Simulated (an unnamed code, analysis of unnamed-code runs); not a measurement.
**The vacancy V_S (F centre) in MgS (Fm-3m) at charge +1**

How does the lattice of MgS (Fm-3m) respond to V_S (F centre) at charge +1, and which states lie at the filling edge? The model is a cell of 54 host atoms with 1 S taken out.

Calculated with the unnamed code; plane-wave PAW DFT, PBEsol; relaxation and single points of a defect supercell at fixed charge in a uniform background.

**1. Starting point**

The cell holds 53 atoms: 27 Mg and 26 S. Cell: a = 10.993 Å, b = 10.993 Å, c = 10.993 Å, α = 60.0°, β = 60.0°, γ = 60.0°. It derives from MgS (space group Fm-3m). Nearest the centre at fractional (0.500, 0.500, 0.500): Mg50 at 2.59 Å, Mg34 at 2.59 Å, Mg46 at 2.59 Å, Mg28 at 2.59 Å, Mg44 at 2.59 Å, Mg32 at 2.59 Å, S16 at 3.66 Å, S24 at 3.66 Å. The cell carries charge +1.

Coordinates:

```xyz
53
Lattice="0.0000 7.7730 7.7730 7.7730 0.0000 7.7730 7.7730 7.7730 0.0000" Properties=species:S:1:pos:R:3 pbc="T T T"
Mg    0.0000    0.0000    0.0000
S     2.5910    2.5910    2.5910
Mg    2.5910    2.5910    0.0000
S     5.1820    5.1820    2.5910
Mg    5.1820    5.1820    0.0000
S     7.7730    7.7730    2.5910
Mg    2.5910    0.0000    2.5910
S     5.1820    2.5910    5.1820
Mg    5.1820    2.5910    2.5910
S     7.7730    5.1820    5.1820
Mg    7.7730    5.1820    2.5910
S    10.3640    7.7730    5.1820
Mg    5.1820    0.0000    5.1820
S     7.7730    2.5910    7.7730
Mg    7.7730    2.5910    5.1820
S    10.3640    5.1820    7.7730
Mg   10.3640    5.1820    5.1820
S    12.9550    7.7730    7.7730
Mg    0.0000    2.5910    2.5910
S     2.5910    5.1820    5.1820
Mg    2.5910    5.1820    2.5910
S     5.1820    7.7730    5.1820
Mg    5.1820    7.7730    2.5910
S     7.7730   10.3640    5.1820
Mg    2.5910    2.5910    5.1820
S     5.1820    5.1820    7.7730
Mg    5.1820    5.1820    5.1820
Mg    7.7730    7.7730    5.1820
S    10.3640   10.3640    7.7730
Mg    5.1820    2.5910    7.7730
S     7.7730    5.1820   10.3640
Mg    7.7730    5.1820    7.7730
S    10.3640    7.7730   10.3640
Mg   10.3640    7.7730    7.7730
S    12.9550   10.3640   10.3640
Mg    0.0000    5.1820    5.1820
S     2.5910    7.7730    7.7730
Mg    2.5910    7.7730    5.1820
S     5.1820   10.3640    7.7730
Mg    5.1820   10.3640    5.1820
S     7.7730   12.9550    7.7730
Mg    2.5910    5.1820    7.7730
S     5.1820    7.7730   10.3640
Mg    5.1820    7.7730    7.7730
S     7.7730   10.3640   10.3640
Mg    7.7730   10.3640    7.7730
S    10.3640   12.9550   10.3640
Mg    5.1820    5.1820   10.3640
S     7.7730    7.7730   12.9550
Mg    7.7730    7.7730   10.3640
S    10.3640   10.3640   12.9550
Mg   10.3640   10.3640   10.3640
S    12.9550   12.9550   12.9550
```

The host's dielectric constants go in as inputs: 5.53 for the electrons alone, 14.81 with the ions, from a response run on this crystal (DFPT, PBEsol) at that run's own cell.

The cell's shortest repeat is 11.0 Å.

The run is spin-polarised, with the moment locked to 1 μB.

**2. Geometry, PBEsol**

Each atom starts 0.05 Å or so off its site in a random direction: a symmetric start keeps its symmetry, and would miss off-centre moves and Jahn–Teller distortions. Forces are taken at the zone centre alone. The cell holds 1 electron fewer than the neutral one, with a uniform background that keeps it neutral on the whole. The electron count is odd, so at least one spin is unpaired; this run locks the moment at 1 μB.

Input file qp1_M1.relax_smeared/input.yaml:

```yaml
crystal:
  lattice:
    - [0.0, 2.5909902, 2.5909902]
    - [2.5909902, 0.0, 2.5909902]
    - [2.5909902, 2.5909902, 0.0]
  atoms:
    - { symbol: Mg, position: [0.0, 0.0, 0.0] }
    - { symbol: S, position: [0.5, 0.5, 0.5] }
  supercell: [3, 3, 3]
  defects: [{ vacancy: 27 }]
total_charge: 1
basis:
  ecutwfc: 420
  xc_grid: 2
hamiltonian:
  xc: pbesol
kpoints:
  mp_grid: { grid: [1, 1, 1] }
magnetization:
  spin_polarized: true
  initial_magnetization: 1
  spin_locking: { lock_magnetization: hard }
scf:
  occupations: { method: fermi_dirac, width: 0.01 }
  max_iter: 100
output:
  forces: true
  charged_corrections: { epsilon: 5.53, static_epsilon: 14.81 }
relax:
  f_tol: 0.01
  max_steps: 80
  random_displacement: { amplitude: 0.05, seed: 7 }
checkpoint:
  write: "../qp1_M1.relax_smeared.run"
  compress: false
  write_wavefunctions: true
  write_every: 100000
```

The run is started by

```sh
> dft run input.yaml --threads 4 --pin off --max-ram 7536MiB --backend cpu --events-out ev --progress --plain --runs-dir out
```

Numbers of over 12 decimals in the logs are rounded to 6 here.

Log:

```text
[... repeated set-up lines and file paths are left out, and long positions are rounded to six places ...]
Engine: dft, aarch64-unknown-linux-gnu
Pseudopotentials: kind: paw
Pseudopotential: Mg, paw, valence charge 10, recommended cutoff 420 eV (normal), Mg.paw
Pseudopotential: S, paw, valence charge 6, recommended cutoff 420 eV (normal), S.paw
Functional definition: PBEsol
  exchange = pbesol_x
  correlation = pbesol_c
Crystal: 53 atoms, lattice volume = 939.271 Å³
Basis set: ecut = 420 eV, 18197 PW (Γ), exchange–correlation on 150×150×150 points (8 copies of the dense FFT grid, shifted against one another)
Bands: 266, of which v1, the nominal top of the filled ones, is band 213 counted from 1 (212 counted from 0)
Symmetry: 1 space group operations
k-points: 1
Non-local potential: Mg, projectors of the file, l = 0: 3, l = 1: 2, l = 2: 1
Non-local potential: S, projectors of the file, l = 0: 2, l = 1: 2, l = 2: 2
PAW form: soft (Blöchl's): semilocal exchange-correlation on the pseudo side does not see the compensation charge
PAW frozen core: Mg, regenerated for the run's functional, and the local potential with it (the file was generated under x = pbe(κ = 0.804, μ = 0.219515), c = pbe(β = 0.066725))
PAW frozen core: S, regenerated for the run's functional, and the local potential with it (the file was generated under x = pbe(κ = 0.804, μ = 0.219515), c = pbe(β = 0.066725))
PAW one-centre angular grid: Mg, 110 points (default); XC on 64 Gauss nodes
PAW one-centre angular grid: S, 110 points (default); XC on 64 Gauss nodes
Initial density: superposition of atomic densities (chi_scale 0.1, normalization cell, long waves kept (reshape's long-wave potential 0.16 eV rms))
Starting moments: Σ|m| = 1 μB on 53 of 53 sites
Initial wavefunctions: pseudopotential atomic-orbital guess
Functional: x = pbesol(κ = 0.804, μ = 0.123457), c = pbesol(β = 0.046)
iter 1 solved again at ethr=2.28e-3 eV; its pass at ethr=3.10e-3 eV (dr2=9.68e0 eV) is discarded
SCF iter   1: F=—  HF=-74711.709707 eV  |F-HF|=—  |Δ(HF+E_count)|=         —  Δρ=2.06e-2 (↑1.80e-2 ↓2.06e-2)  dr2=9.65e0  dr2_m=4.51e-2  M=1.000 μB ∫|m|=1.018 μB  β_m=0.30  ethr=2.28e-3  ⟨swp⟩=15.0  Hψ=5064  notcnv=0
preconditioner: auto → Resta (q_TF=auto, 2.391 Å⁻¹)  ε∞=4.1  [insulator: Δε(μ)=1.026 eV  Ē_g=9.894 eV  σ=0.010 eV  W_gap=1.00  n_scr=180 (ndim 8)  ℏωp=17.5 eV  f_vac=0.000  D(μ)=0.00/eV (n_scr^D=0)  ε∞_Penn≈4.1]
spin=Collinear: Resta preconditioning applied to the charge; magnetization (m = ρ↑ − ρ↓) channel mixes plain (no charge-response kernel on spin).
SCF iter   2: F=—  HF=-74710.618559 eV  |F-HF|=—  |Δ(HF+E_count)|=    1.09e0  Δρ=1.45e-2 (↑1.26e-2 ↓1.45e-2)  dr2=4.83e0  dr2_m=2.45e-2  M=1.000 μB ∫|m|=1.024 μB  β_m=0.63  ethr=2.27e-3  ⟨swp⟩=2.0  Hψ=627  notcnv=0  defer=48
SCF iter   3: F=—  HF=-74710.401673 eV  |F-HF|=—  |Δ(HF+E_count)|=   2.17e-1  Δρ=1.87e-3 (↑1.78e-3 ↓1.87e-3)  dr2=1.04e-1  dr2_m=3.76e-4  M=1.000 μB ∫|m|=1.064 μB  β_m=0.75  ethr=1.14e-3  ⟨swp⟩=3.5  Hψ=859  notcnv=0  defer=86
SCF iter   4: F=—  HF=-74710.447224 eV  |F-HF|=—  |Δ(HF+E_count)|=   4.56e-2  Δρ=3.36e-4 (↑3.16e-4 ↓3.36e-4)  dr2=2.53e-3  dr2_m=1.83e-5  M=1.000 μB ∫|m|=1.069 μB  β_m=0.88  ethr=2.45e-5  ⟨swp⟩=2.5  Hψ=698  notcnv=0  defer=95
SCF iter   5: F=—  HF=-74710.448661 eV  |F-HF|=—  |Δ(HF+E_count)|=   1.44e-3  Δρ=5.62e-5 (↑5.41e-5 ↓5.62e-5)  dr2=1.51e-4  dr2_m=1.41e-7  M=1.000 μB ∫|m|=1.069 μB  β_m=0.90  ethr=5.96e-7  ⟨swp⟩=2.0  Hψ=658  notcnv=0  defer=95
SCF iter   6: F=—  HF=-74710.448559 eV  |F-HF|=—  |Δ(HF+E_count)|=   1.02e-4  Δρ=1.56e-5 (↑1.51e-5 ↓1.56e-5)  dr2=1.10e-5  dr2_m=8.79e-9  M=1.000 μB ∫|m|=1.069 μB  β_m=0.94  ethr=3.55e-8  ⟨swp⟩=3.0  Hψ=1002  notcnv=0  defer=95
SCF iter   7: F=-74710.448562 eV  HF=-74710.448562 eV  |F-HF|=9.27e-8  |Δ(HF+E_count)|=   2.36e-6  Δρ=3.60e-6 (↑3.23e-6 ↓3.60e-6)  dr2=7.53e-7  dr2_m=1.82e-9  M=1.000 μB ∫|m|=1.069 μB  ethr=5.88e-10  ⟨swp⟩=3.5  Hψ=1391  notcnv=0
SCF 1 converged in 7 iterations: F = -74710.448562 eV  dr2 = 7.53e-7
  greatest PAW one-centre occupation: 1.000 electrons in one spin orbital (limit 2), on the Mg atom at site 2 (counted from 0), in its partial waves of l = 0
relax step   1: F+E_penalty+E_count = -74710.44856158 eV  Δ(F+E_penalty+E_count) = +0.000e0 eV  max|allowed force component| = 8.304e-1 eV/Å  Δτ_max = 0.0000 Å  (7 SCF iters, dr2 threshold 2.50e-6 eV, accepted)
[... the SCF cycles and remarks between the steps are left out from here to the last step ...]
relax step   2: F+E_penalty+E_count = -74711.00257511 eV  Δ(F+E_penalty+E_count) = -5.540e-1 eV  max|allowed force component| = 3.015e-1 eV/Å  Δτ_max = 0.1949 Å  (5 SCF iters, dr2 threshold 4.31e-5 eV, accepted)
relax step   3: F+E_penalty+E_count = -74711.13697996 eV  Δ(F+E_penalty+E_count) = -1.344e-1 eV  max|allowed force component| = 7.184e-3 eV/Å  Δτ_max = 0.0575 Å  (6 SCF iters, dr2 threshold 5.68e-6 eV, accepted)
iter 1 solved again at ethr=7.92e-11 eV; its pass at ethr=3.10e-3 eV (dr2=3.37e-7 eV) is discarded
SCF iter   1: F=—  HF=-74711.136980 eV  |F-HF|=—  |Δ(HF+E_count)|=         —  Δρ=2.17e-6 (↑2.02e-6 ↓2.17e-6)  dr2=3.36e-7  dr2_m=7.75e-10  M=1.000 μB ∫|m|=1.076 μB  β_m=0.30  ethr=7.92e-11  ⟨swp⟩=1.0  Hψ=1476  notcnv=0  defer=92
SCF iter   2: F=—  HF=-74711.136980 eV  |F-HF|=—  |Δ(HF+E_count)|=   3.07e-8  Δρ=1.63e-6 (↑1.50e-6 ↓1.63e-6)  dr2=1.93e-7  dr2_m=5.06e-10  M=1.000 μB ∫|m|=1.076 μB  β_m=0.65  ethr=7.91e-11  ⟨swp⟩=1.5  Hψ=441  notcnv=0  defer=92
SCF iter   3: F=-74711.136980 eV  HF=-74711.136980 eV  |F-HF|=6.00e-9  |Δ(HF+E_count)|=   3.76e-8  Δρ=3.32e-7 (↑2.97e-7 ↓3.32e-7)  dr2=1.15e-8  dr2_m=2.89e-11  M=1.000 μB ∫|m|=1.076 μB  ethr=2.35e-11  ⟨swp⟩=2.0  Hψ=1431  notcnv=0
SCF 4 converged in 3 iterations: F = -74711.136980 eV  dr2 = 1.15e-8
relax step   4: F+E_penalty+E_count = -74711.13698005 eV  Δ(F+E_penalty+E_count) = -9.357e-8 eV  max|allowed force component| = 7.218e-3 eV/Å  Δτ_max = 0.0000 Å  (3 SCF iters, accepted)
NSCF: frozen V_eff on 1 k-points
the band table was solved once a step of the walk had ended and its energy, with any forces and stress, was formed, with the checks that follow a solve (2161 applications of the Hamiltonian). They found nothing against the state; [...]
SCF converged after 3 iterations
Magnetization: 1.0000 μB (213.0000 up, 212.0000 down)
Absolute magnetization: 1.0762 μB (∫|ρ↑−ρ↓|, with the PAW one-centre terms)
Spin contamination: 0.0033 ħ² per cell (⟨S²⟩ above its minimum at these occupations)
Per-site moments (μB) at R_I (Å): [(-2.4889081245617017e-5, 1.058537), (0.000531236, 1.067142), (0.00309516, 1.066951), [... 50 left out ...]
Free energy (F): -74711.136980 eV
Harris-Foulkes:  -74711.136980 eV  (|F-HF|=6.00e-9)
Internal energy: -74711.136980 eV  (E = F + TS)
E sigma→0 (E₀):  -74711.136980 eV
Fermi energy:    7.782634 (↑ 8.700833, ↓ 7.281091) eV
--- Per-component energies (eV) ---
  E_band       = -8958.393617
  E_kinetic    = 4902.404527
  E_local      = -45376.914183  (includes V_loc(G=0)·N_el)
  E_nonlocal   = 3321.230782
  E_hartree    = 16194.873715
  E_xc         = -3311.098284
  E_vxc        = -3325.894723  (∫ρ·V_xc dr)
  E_paw        = -22791.060006  (= ΣΔE_a)
  E_vpaw       = -868.964723  (= ΣTr[D̂ρ^β])
  E_aug_tail   = -0.000056  (compensation charges beyond the density's cutoff)
  E_ewald      = -27653.773437
  E_core_change = 3.199963  (= ΣΔE_core)
  E_smearing   = -0.000000  (= −TS)
  E_closure    = -0.000000  (closes the sum)
  E_deformation_potential = 13.415864  (in the stress; not in F)
  Σ components = -74711.136980   (vs F -74711.136980, Δ=0.00e0)
--- Forces (eV/Å), atoms counted from 1 ---
  atom   1  Mg     0.00091093     0.00063486     0.00126319
  atom   2  S      0.00046345    -0.00093848     0.00131299
  [... 25 atoms left out ...]
  atom  28  Mg    -0.00079045    -0.00141415    -0.00721740
  atom  29  S      0.00119174     0.00607237     0.00353091
  [... 2 atoms left out ...]
  atom  32  Mg    -0.00251637    -0.00610616    -0.00010910
  atom  33  S      0.00265971    -0.00008749    -0.00041214
  atom  34  Mg     0.00690406    -0.00105169    -0.00057249
  [... 4 atoms left out ...]
  atom  39  S     -0.00341368    -0.00177429     0.00240909
  [... 4 atoms left out ...]
  atom  44  Mg    -0.00596832     0.00021054    -0.00186105
  atom  45  S      0.00169047     0.00202640     0.00506651
  atom  46  Mg    -0.00034611     0.00530798    -0.00344745
  [... 3 atoms left out ...]
  atom  50  Mg     0.00018189     0.00054531     0.00485553
  [... 3 atoms left out ...]
  max |Σ_I F_I| component: 1.55e-5 eV/Å
--- Charged-cell corrections in eV (Makov–Payne, q = +1.000 e, ε = 14.810) ---
  F (periodic)     = -74711.136980  (uncorrected; the corrections below are reported, never added to it)
  E_corr1          = +0.143376  (monopole, q²α_M/2εL)
  F Makov-Payne    = -74710.993604  (F + E_corr1; no measured alignment; for a localised charge, not one spread in a band: unchecked)
  no potential alignment in this run, which stands beside a crystal: run the host's input off dft write-host-input, and read the two finished runs by dft place-levels (neither reads a slab, a wire or a sheet, whose cell leaves a vacuum)
--- Band table (eV) ---
  k-point 0 ↑: bands = ["-68.1420", "-68.1412", "-68.1408", "-68.1406", [... 258 left out ...] "13.6550", "13.7822", "13.7833", "13.9292"]
  k-point 0 ↓: bands = ["-68.1352", "-68.1344", "-68.1340", "-68.1338", [... 258 left out ...] "13.6728", "13.8233", "13.8244", "13.9324"]
--- Relaxed structure (4 steps of the walk, 4 accepted, 0 SCFs on fresh bases) ---
  F+E_penalty+E_count = -74711.13698005 eV   max|allowed force component| = 7.218e-3 eV/Å
  atoms:
    - { symbol: Mg, position: [-0.000788, 0.000513, 2.459495876117263e-5] }
    - { symbol: S, position: [0.165666, 0.166903, 0.166685] }
    [... 25 atoms left out ...]
    - { symbol: Mg, position: [0.325372, 0.326669, 0.673915] }
    - { symbol: S, position: [0.499023, 0.500523, 0.829807] }
    [... 2 atoms left out ...]
    - { symbol: Mg, position: [0.325306, 0.674399, 0.326222] }
    - { symbol: S, position: [0.499307, 0.830302, 0.500023] }
    - { symbol: Mg, position: [0.325362, 0.674333, 0.673921] }
    [... 4 atoms left out ...]
    - { symbol: S, position: [0.828993, 0.170575, 0.500246] }
    [... 4 atoms left out ...]
    - { symbol: Mg, position: [0.673092, 0.326639, 0.326213] }
    - { symbol: S, position: [0.828872, 0.500456, 0.500101] }
    - { symbol: Mg, position: [0.673067, 0.326668, 0.673919] }
    [... 3 atoms left out ...]
    - { symbol: Mg, position: [0.673101, 0.674396, 0.326160] }
    [... 3 atoms left out ...]
```

The job ended after 32 s (4 threads of Arm Neoverse V2, shared host; peak memory 1.7 GiB; 2.1 min of CPU time).

Step by step:

```
step  energy less that of the first step (eV)  largest force component (eV/Å)
   1                                   0.0000                          0.8304
   2                                  -0.5540                          0.3015
   3                                  -0.6884                          0.0072
   4                                  -0.6884                          0.0072
```

The atoms that moved most (Å, from the sites as typed, ahead of the random displacement, the mean shift of all atoms taken out):

```
atom      dx      dy      dz  length
Mg50   0.000   0.000   0.112   0.112
Mg32   0.000  -0.112   0.000   0.112
Mg44  -0.112   0.000   0.000   0.112
Mg46   0.000   0.112   0.000   0.112
Mg34   0.111   0.000   0.000   0.111
Mg28   0.000   0.000  -0.111   0.111
 S16  -0.029   0.029   0.000   0.041
 S29  -0.028  -0.029  -0.001   0.041
```

The largest force component ends at 0.0072 eV/Å, within the tolerance of 0.01 eV/Å. The energy fell by 0.69 eV, counted from the randomly displaced start.

The atoms nearest to the centre after the run:

```
atom  distance (Å)
Mg46         2.697
Mg44         2.698
Mg50         2.701
Mg28         2.705
Mg34         2.707
Mg32         2.709
 S45         3.618
 S39         3.619
 S43         3.619
 S29         3.623
 S22         3.623
 S24         3.623
 S26         3.626
 S33         3.627
 S31         3.627
 S16         3.630
```

(Continued in part 2 of 2.)

[Logs are printed without paths, hosts, clocks, repeated set-up lines and the standing remarks that a program may print on its own settings, such as how far it seeks lower states.]

[Hosts, paths, dates, database ids (printed as entryN), source tags and the programs' standing remarks are cut or masked in the printed files.]

[A defect's name tells the site on which it was built; relaxed atoms can leave that site.]

[For some hosts the program warned that the k-mesh of the response run may be too coarse for force constants and the static dielectric constant; such warnings are not shown here.]
